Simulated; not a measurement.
Consider KCrO2, space group R-3m.

It takes space group R-3m (No. 166, trigonal). The conventional cell has a = 3.044 Å, b = 3.044 Å, c = 17.892 Å, α = 90.00°, β = 90.00°, γ = 120.00°. K has 6 O at 2.63 Å nearest. Nearest to Cr lie 6 O at 2.04 Å. O has 3 Cr at 2.04 Å and 3 K at 2.63 Å nearest. Farther neighbours and most contacts between anions are not listed.

```
K Cr O
1.0
     1.52212    0.87880    5.96407
    -3.04425    1.75760   11.92813
    -1.52212   -0.87880   11.92813
K Cr O
2 2 4
Direct
  0.00000 0.00000 0.00000
  0.00000 0.50000 0.00000
  0.50000 0.00000 0.50000
  0.50000 0.50000 0.50000
  0.22410 0.00000 0.22410
  0.22410 0.50000 0.22410
  0.77590 0.00000 0.77590
  0.77590 0.50000 0.77590
```

Level of theory: LDA with U = 3.5 eV on Cr d; plane-wave spin-polarised DFT, collinear, default PAW files, self-consistent single point. Settings: cutoff 420 eV, 10×5×10 k-mesh, Fermi-Dirac occupations, smearing width 0.1 eV, search for lower states off, initial order antiferro q=(0,1/2,1/2) +-, supercell matrix ([1, 0, 0], [0, 2, 0], [0, 1, 1]), start orbitals matrices of the lowest run so far, starting moments 0 0 3 -3 0 0 0 0 μB. Functional: LDA with U = 3.5 eV on Cr d. The cell is a database entry; whether it is the phase that this substance takes at low temperature was not checked, so the results belong to this structure alone. The program's own search for lower states was off in the run that this rests on.

Question: What does the calculation give for the site moment?

Opposed moments of equal size cancel, so the cell has no net moment. Symmetry leaves 3 kinds of site among the 8 atoms, and equivalent atoms carry values of equal size. Of the site moment by atom, the largest in size is 2.49 μB, on Cr3.

Site moment by atom:

| atom | site moment (μB) |
| --- | --- |
| K1 | 0.00 |
| K2 | 0.00 |
| Cr3 | 2.49 |
| Cr4 | -2.49 |
| O5 | 0.01 |
| O6 | -0.01 |
| O7 | 0.01 |
| O8 | -0.01 |

Measured cost: 27 s on 2 threads of Arm Neoverse V2, shared host (SCF, LDA+U, spin-polarised, KCrO2, 8 atoms, k-mesh 10×5×10, cutoff 420 eV).

[Logs and program files are shortened in this print: banners, set-up blocks, solver, clock and traceback lines can be left out without a mark of their own.]

[Logs are printed without paths, hosts, clocks, repeated set-up lines and the standing remarks that a program may print on its own settings, such as how far it seeks lower states.]

[Hosts, paths, dates, database ids (printed as entryN), source tags and the programs' standing remarks are cut or masked in the printed files.]

[Where a cell is said to come from a database of computed structures, the database is the Materials Project.]
